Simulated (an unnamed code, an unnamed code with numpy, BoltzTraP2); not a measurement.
## Rb2Te: polar coupling, polarons and model mobilities

Wanted: Fröhlich constants, polaron energies and a first estimate of mobilities in Rb2Te. The cell was relaxed beforehand at this level; its volume lies 10.1 % under that of the starting entry.

Method: DFT LDA, scalar-relativistic, plane waves, PAW, in the unnamed code.

### Step 1. Starting point

It takes space group Fm-3m (No. 225, cubic). Conventional cell: a = 8.269 Å, b = 8.269 Å, c = 8.269 Å, α = 90.00°, β = 90.00°, γ = 90.00°. Rb has 4 Te at 3.58 Å nearest. Nearest to Te lie 8 Rb at 3.58 Å. Farther neighbours and most contacts between anions are not listed.

### Step 2. Tight relaxation

The runs that follow take small differences, which need a base closer to rest than an ordinary relaxation gives.

input.yaml

```yaml
crystal:
  lattice:
    - [0.0, 4.1347272995, 4.1347272995]
    - [4.1347272995, 0.0, 4.1347272995]
    - [4.1347272995, 4.1347272995, 0.0]
  atoms:
    - { symbol: Rb, position: [0.25, 0.25, 0.25] }
    - { symbol: Rb, position: [0.75, 0.75, 0.75] }
    - { symbol: Te, position: [0.0, 0.0, 0.0] }
kpoints:
  mp_grid: { grid: [6, 6, 6] }
hamiltonian:
  xc: lda
scf:
  occupations: { method: fixed }
output:
  forces: true
  stress: true
  eigenvalues: true
relax:
  adjacent_minimum: "off"
  f_tol: 0.001
  max_steps: 60
  cell: { stress_tol: 0.01 }
```

On the command line:

```sh
$ dft run input.yaml --threads 2 --pin off --max-ram 5120MiB --backend cpu --events-out ev --progress --plain --runs-dir out
```

Numbers of over 12 decimals in the logs are rounded to 6 here.

Output:

```text
Engine: dft, aarch64-unknown-linux-gnu
Pseudopotentials: kind: paw
Pseudopotential: Rb, paw, valence charge 9, recommended cutoff 420 eV (normal), Rb.paw
Pseudopotential: Te, paw, valence charge 16, recommended cutoff 420 eV (normal), Te.paw
Functional definition: SPW92
  exchange = slater_x
  correlation = pw_c
Crystal: 3 atoms, lattice volume = 141.374 Å³
Basis set: ecut = 420 eV, 2733 PW (Γ)
[...]
F+E_penalty+E_count = -13171.76710267 eV   max|allowed force component| = 1.388e-16 eV/Å   (the final SCF, on the basis selected at the relaxed cell)
  cell:  # Å, volume = 141.1064 Å³
    - [0, 4.132113, 4.132113]
    - [4.132113, 0, 4.132113]
    - [4.132113, 4.132113, 0]
  atoms:
    - { symbol: Rb, position: [0.250000, 0.250000, 0.250000] }
    - { symbol: Rb, position: [0.75, 0.75, 0.75] }
    - { symbol: Te, position: [0, 0, 0] }
[key lines of the parts left out:]
SCF converged after 5 iterations
Free energy (F): -13171.767103 eV
Fermi energy:    3.229941 eV
P = ⅓ Tr σ = -0.0001 GPa (-0.001 kbar)
```

It took 6.1 s on 2 threads of Arm Neoverse V1, shared host; peak memory 0.38 GiB; 12 s of CPU time.

Little changed from the start: no atom moved by 0.005 Å and no cell edge by 0.1 %.

This step gave:

- free energy: -13171.7671 eV
- pressure: -6.05e-5 GPa
- energy per atom: -4390.5890 eV
- volume per atom: 47.04 Å³
- VBM k: 0, -0.5, -0.5
- CBM k: 0, 0, 0
- gap on the ground-state mesh: 1.807 eV
- direct gap on the ground-state mesh: 2.125 eV

### Step 3. Curvature at the band edges

The curvature is taken from levels at small steps around each extremum, in 13 directions and at two step lengths.

input.yaml

```yaml
crystal:
  lattice:
    - [0.0, 4.1321133754, 4.1321133754]
    - [4.1321133754, 0.0, 4.1321133754]
    - [4.1321133754, 4.1321133754, 0.0]
  atoms:
    - { symbol: Rb, position: [0.25, 0.25, 0.25] }
    - { symbol: Rb, position: [0.75, 0.75, 0.75] }
    - { symbol: Te, position: [0.0, 0.0, 0.0] }
kpoints:
  mp_grid: { grid: [6, 6, 6] }
hamiltonian:
  xc: lda
scf:
  occupations: { method: gaussian, width: 0.01 }
  n_extra_bands: 9
output:
  eigenvalues: true
  eigenstates:
    kpoints:
      - [0.0, 0.0, 0.0]
      - [0.0, 0.00526117, 0.00526117]
      - [0.00526117, 0.0, 0.00526117]
      - [0.00526117, 0.00526117, 0.0]
      - [0.003720209, 0.003720209, 0.007440418]
      - [-0.003720209, 0.003720209, 0.0]
      - [0.003720209, 0.007440418, 0.003720209]
      - [-0.003720209, 0.0, 0.003720209]
      [... 151 more points cut here ...]
checkpoint:
  read: start.run
  write: ck
  compress: false
  write_wavefunctions: false
  write_every: 100000
```

Output:

```text
[...]
Crystal: 3 atoms, lattice volume = 141.106 Å³
Basis set: ecut = 420 eV, 2733 PW (Γ)
Bands: 26, of which v1, the nominal top of the filled ones, is band 17 counted from 1 (16 counted from 0)
Symmetry: 48 space group operations
[...]
k-points: 16 of 216
[...]
--- Band table (eV; the first three rows and the last of 16) ---
  k-point 0: bands = [... 13 lower, -5.5185, 2.9114, 2.9114, 2.9114, 5.0368, 7.4449, 7.4449, 9.7225, ... 5 higher]
  k-point 1: bands = [... 13 lower, -5.4253, 2.7334, 2.9564, 2.9564, 5.5937, 7.5073, 7.5073, 9.0397, ... 5 higher]
  k-point 2: bands = [... 13 lower, -5.2661, 2.5643, 3.0493, 3.0493, 6.5316, 7.7040, 7.7040, 8.0565, ... 5 higher]
  k-point 15: bands = [... 13 lower, -5.1408, 2.5101, 2.9744, 3.2227, 6.1509, 7.4431, 8.1974, 8.8243, ... 5 higher]
[key lines of the parts left out:]
SCF converged after 2 iterations
Free energy (F): -13171.767103 eV
Fermi energy:    4.133438 eV
```

The job ended after 12 s (2 threads; peak memory 0.51 GiB; 24 s of CPU time).

Numbers from this step:

```yaml
gap: 1.807 eV
least_direct_gap_at_the_extrema: 2.125 eV
```

Principal masses from central differences at 0.008 and 0.03 1/Å; none where several bands meet, where no mass tensor could be fitted or where the gap at the point is too small for a parabola. Band extrema:

```csv
band,point,k1,k2,k3,valleys in the zone,degeneracy,E - E_VBM (eV),direct gap there (eV),m1 (m_e),m2 (m_e),m3 (m_e),DOS mass of one valley (m_e),conductivity mass (m_e),non-parabolicity (1/eV)
conduction,Γ,0,0,0,1,1,1.807,2.125,0.277,0.277,0.277,0.277,0.277,-
conduction,X,0,-0.5,-0.5,3,1,2.805,2.805,0.623,1.57,1.57,1.16,1.04,-
valence,X,0,-0.5,-0.5,3,2,0,2.805,-,-,-,-,-,-
```

The refined gap is 1.807 eV, within a few meV of the value on the ground-state mesh. Spin–orbit coupling is left out, and with these heavy atoms it can move the edges and change the masses.

### Step 4. Deformation potentials

Levels of different cells share no zero. Differences between bands need none; single edges are taken against the potential at the nuclei and a deep semicore band.

This step: DFT LDA, scalar-relativistic, plane waves, PAW (unnamed code with numpy post-processing).

This step gave:

| Item | Value |
| --- | --- |
| bulk modulus | 15.1 GPa |
| conduction volume potential | -1.497 eV, from the deepest semicore band |
| valence volume potential | -0.016 eV, from the deepest semicore band |
| C11 | 23.3 GPa |
| C12 | 10.9 GPa |
| C44 | 5.7 GPa |
| volume deformation potential of the gap | -1.481 eV, dE_gap/dlnV |
| pressure coefficient of the gap | 98.2 meV/GPa |

Central differences at +-0.005; hydro per unit volume strain; trig: xy = yz = xz; mean over a degenerate set; potential at the nuclei: smooth potential under a Gaussian of 0.2 Å, mean over atoms; neither reference gives absolute potentials. Deformation, by row:

```csv
strain,band,point,kx (Å⁻¹),ky (Å⁻¹),kz (Å⁻¹),"dE/d(strain), from the electrostatic potential at the nuclei (eV)",the same from the deepest semicore band (eV),lowest branch less the mean (eV),highest branch less the mean (eV)
hydro,conduction,Γ,0,0,0,-0.474,-1.497,-,-
hydro,valence,X,-0.76,0,0,1.007,-0.016,0,0
zz,conduction,Γ,0,0,0,-0.485,-1.508,-,-
zz,valence,X,-0.76,0,0,0.616,-0.407,-0.358,0.358
zz,valence,X,0,0,-0.76,1.757,0.734,0,0
trig,conduction,Γ,0,0,0,-0.001,0.016,-,-
trig,valence,X,-0.76,0,0,0.001,0.018,-1.54,1.54
```

One per cent more volume, by uniform scaling, moves the gap of 1.81 eV by -15 meV.

### Step 5. Zone-centre phonons and dielectric response

The response to fields and displacements at Γ gives ε∞, the Born charges and the optical modes.

This step: DFT LDA, scalar-relativistic, plane waves, PAW (unnamed code).

input.yaml, the sections that differ from step 3:

```yaml
scf:
  occupations: { method: fixed }
output:
  eigenvalues: true
phonons:
  method: dfpt
  dielectric: true
  rigid_motions: translations
# crystal, kpoints, hamiltonian: as in step 3
# checkpoint: removed
```

Output:

```text
[...]
Crystal: 3 atoms, lattice volume = 141.106 Å³
Basis set: ecut = 420 eV, 2733 PW (Γ), exchange–correlation on 80×80×80 points (8 copies of the dense FFT grid, shifted against one another)
Bands: 21, of which v1, the nominal top of the filled ones, is band 17 counted from 1 (16 counted from 0)
[... 1 set-up line as in the run before ...]
k-points: 46 of 216 (irreducible under 4 space group operations, time reversal used)
[...]
optical modes at Γ + LO–TO along q̂ = [1.0000, 0.0000, 0.0000]:
      ω (cm⁻¹)  modes    IR ((D/Å)²/amu)
[...]
optical modes at Γ + LO–TO along q̂ = [0.0000, 1.0000, 0.0000]:
      ω (cm⁻¹)  modes    IR ((D/Å)²/amu)
[...]
113.69      1             1.1227
  optical modes at Γ + LO–TO along q̂ = [0.0000, 0.0000, 1.0000]:
      ω (cm⁻¹)  modes    IR ((D/Å)²/amu)
         75.92      3             0.0000
         90.81      2             2.2454
        113.69      1             1.1227
[key lines of the parts left out:]
SCF converged after 8 iterations
Free energy (F): -13171.767103 eV
Fermi energy:    3.229942 eV
```

Run time: 66 s. Hardware: 2 threads; peak memory 0.85 GiB.

Numbers from this step:

- VBM k: -0.5, 0, -0.5
- point group: m-3m

ε∞:

```
3.63 0.00 0.00
0.00 3.63 0.00
0.00 0.00 3.63
```

ε₀ (ions relaxed, fixed cell):

```
5.68 0.00 0.00
0.00 5.68 0.00
0.00 0.00 5.68
```

Born charge (rows field, columns displacement) (e), principal values of the symmetric part by kind of site:

```csv
atom,atoms with these values,low,middle,high,mean
Rb1,2,0.94,0.94,0.94,0.94
Te3,1,-1.89,-1.89,-1.89,-1.89
```

In full for Te3:

```
-1.89  0.00  0.00
 0.00 -1.89  0.00
 0.00  0.00 -1.89
```

Transverse modes. Lines of the infrared spectrum (strongest = 100):

```csv
position (cm⁻¹),label,"IR intensity ((D/A)^2/amu), degenerate modes summed, relative"
76,T2g,0.0
91,T1u,100
```

No LO-TO term; unit eigenvectors of the mass-weighted matrix. The modes at Γ (shares of kinetic energy by element, %):

```csv
mode,frequency (cm⁻¹),symmetry,Rb %,Te %
1,0.0,T1u,57,43
2,0.0,T1u,57,43
3,0.0,T1u,57,43
4,75.9,T2g,100,0
5,75.9,T2g,100,0
6,75.9,T2g,100,0
7,90.8,T1u,43,57
8,90.8,T1u,43,57
9,90.8,T1u,43,57
```

Displacements in mode 6 (75.9 cm⁻¹), the largest set to 1:
```
Rb1  0.00  0.21  1.00
Rb2  0.00 -0.21 -1.00
Te3  0.00  0.00  0.00
```

Displacements in mode 8 (90.8 cm⁻¹), the largest set to 1:
```
Rb1  0.00 -0.39 -0.75
Rb2  0.00 -0.39 -0.75
Te3  0.00  0.52  1.00
```

The ions raise the dielectric constant from 3.63 to 5.68, as means over the axes. At Γ itself the modes leave out the LO-TO term; with it the longitudinal polar modes lie above their transverse partners.

### Step 6. Models fed with these numbers

The masses and dielectric data now enter closed formulas: Feynman's polaron for polar coupling, and, with the potentials and the stiffness, relaxation times for acoustic, polar and impurity scattering.

This step: DFT LDA, scalar-relativistic, plane waves, PAW (unnamed code with numpy post-processing).

Numbers from this step:

* electron hydrogenic level: 117 meV, effective-mass donor or acceptor, conductivity mass and static constant
* electron bohr radius: 10.9 Å

Parabolic valleys; elastic rates added, polar scattering with in-scattering (Rode's ladder). Electrons at 300 K, model:

```csv
n = N_ionised (cm^-3),mobility (cm²/Vs),|S| (uV/K),conductivity (S/cm),power factor (uW/cm K²)
1.00e15,102,947,0.0163,0.0146
1.00e16,100,750,0.161,0.0904
1.00e17,94.9,557,1.52,0.472
1.00e18,83.2,367,13.3,1.8
1.00e19,75,178,120,3.82
1.00e20,64.7,54,1040,2.97
```

Isotropic Froehlich model, one effective LO mode; binding, v, w, mass and radius near 0 K, while the mobility takes v and w at 300 K. Polarons, by row:

```csv
carrier,Froehlich alpha,alpha hw (meV),Feynman binding energy (meV),v,w,model mass v²/w² (band masses),radius (Å),Hellwarth mobility at 300 K (cm²/Vs)
electron,1.63,23,23.6,3.14,2.73,1.33,61.3,77.6
hole,7.04,99.2,116,5.96,1.55,14.8,5.32,0.338
```

300 K, model. Mobility, electron, mobility against carriers:

```csv
carriers (cm^-3),"mobility, electron, mobility (cm²/Vs)"
1.0e15,102
1.0e16,100
1.0e17,94.9
1.0e18,83.2
1.0e19,75
1.0e20,64.7
```

Models at n = N_ionised = 1e16 cm^-3; no intervalley or optical deformation scattering. Table of electron mobility by temperature; values in cm²/Vs:

```csv
temperature (K),Hellwarth polaron,acoustic,polar optical,impurity,total
100,181,80200,351,4580,277
150,122,43700,185,7100,169
200,98.7,28400,138,9830,131
300,77.6,15500,103,15800,100
400,66.9,10000,87.2,22400,85.5
500,60.1,7190,77.6,29500,76.1
700,51.3,4340,65.5,44900,64
```

Models at n = N_ionised = 1e16 cm^-3; no intervalley or optical deformation scattering. The hole mobility, Hellwarth polaron by temperature:

```csv
temperature (K),"hole mobility, Hellwarth polaron (cm²/Vs)"
100,0.47
150,0.351
200,0.335
300,0.338
400,0.342
500,0.343
700,0.336
```

Formulas: α = (e²/4πε₀ħ)(1/ε∞ − 1/ε₀)√(m/2ħω) with the density-of-states mass of one valley; Feynman's variational v and w at temperature (Ōsaka), with Hellwarth's mobility on the conductivity mass; acoustic rate ∝ D² kT g(E)/C; Brooks–Herring impurities; elastic rates added at each energy, and the polar term solved with its in-scattering on Rode's ladder of energies E ± ħω; hydrogenic level 13.6 eV · m/ε₀² on the conductivity mass. The relaxation-time rows were computed again from the same inputs, since a first pass had left out the in-scattering and read low.

The models took:

| Property | Result |
| --- | --- |
| masses from | DFT LDA, scalar-relativistic, plane waves, PAW  |
| coupling from | DFT LDA, scalar-relativistic, plane waves, PAW  |
| ε∞ | 3.626  |
| ε static | 5.684  |
| LO energy | 14.1 meV, effective (Hellwarth-Biaggio B) |
| longitudinal modulus | 23 GPa |
| potential reference | deepest semicore band  |
| electron DOS mass | 0.277 m_e, one valley and band |
| electron conductivity mass | 0.277 m_e |
| electron valleys or bands | 1  |
| electron deformation potential | 1.5 eV (0.5 at least) |
| hole DOS mass | 5.15 m_e, one valley and band |
| hole conductivity mass | 5.34 m_e |
| hole valleys or bands | 6  |

### Step 7. Outcome

| Quantity | Value |
| --- | --- |
| electron polaron | α = 1.63, binding 23.6 meV, Hellwarth mobility (polar modes) 77.6 cm²/Vs at 300 K |
| hole polaron | α = 7.04, binding 116 meV, Hellwarth mobility (polar modes) 0.338 cm²/Vs at 300 K |
| electron mobility, model, 300 K, 1e17 cm⁻³ | 94.9 cm²/Vs |
| electron hydrogenic level | 117 meV, effective-mass donor or acceptor, conductivity mass and static constant |
| electron bohr radius | 10.9 Å |

The relaxation-time mobilities include in-scattering, computed again from the inputs after a first pass without it. The electron couples with intermediate strength, and forms a large polaron of raised mass. The hole couples strongly (α over 6): the continuum model fails near the lattice spacing, and a small polaron is likely. No relaxation-time mobility is given for the hole: its polar coupling is too strong for a scattering picture. The continuum model cannot tell whether a carrier traps itself on a few atoms, as holes do in many halides and oxides. Two models stand side by side: the polaron model dresses the carrier and counts polar modes alone, while the relaxation-time model keeps the bare mass and adds acoustic and impurity scattering, so their mobilities need not agree. Hellwarth's formula also reads low where kT is well under the phonon energy, by about 3kT/2ħω. For electrons at 300 K and 1e16 cm⁻³ the polar optical scattering limits the model's mobility. These are closed-form models on parabolic, isotropic bands, good for trends. They leave out intervalley, optical deformation and piezoelectric scattering, so where polar coupling is weak the mobilities can be several times too high, for holes up to ten times. Semilocal functionals usually give gaps that are too small, and light masses that are too light along with them. Spin–orbit coupling is left out, which can shift and split bands of the heavier elements.

[Launcher and loader lines and one remark on files are left out of these logs.]

[Logs are printed without paths, hosts, clocks, repeated set-up lines and the standing remarks that a program may print on its own settings, such as how far it seeks lower states.]

[Hosts, paths, dates, database ids (printed as entryN), source tags and the programs' standing remarks are cut or masked in the printed files.]
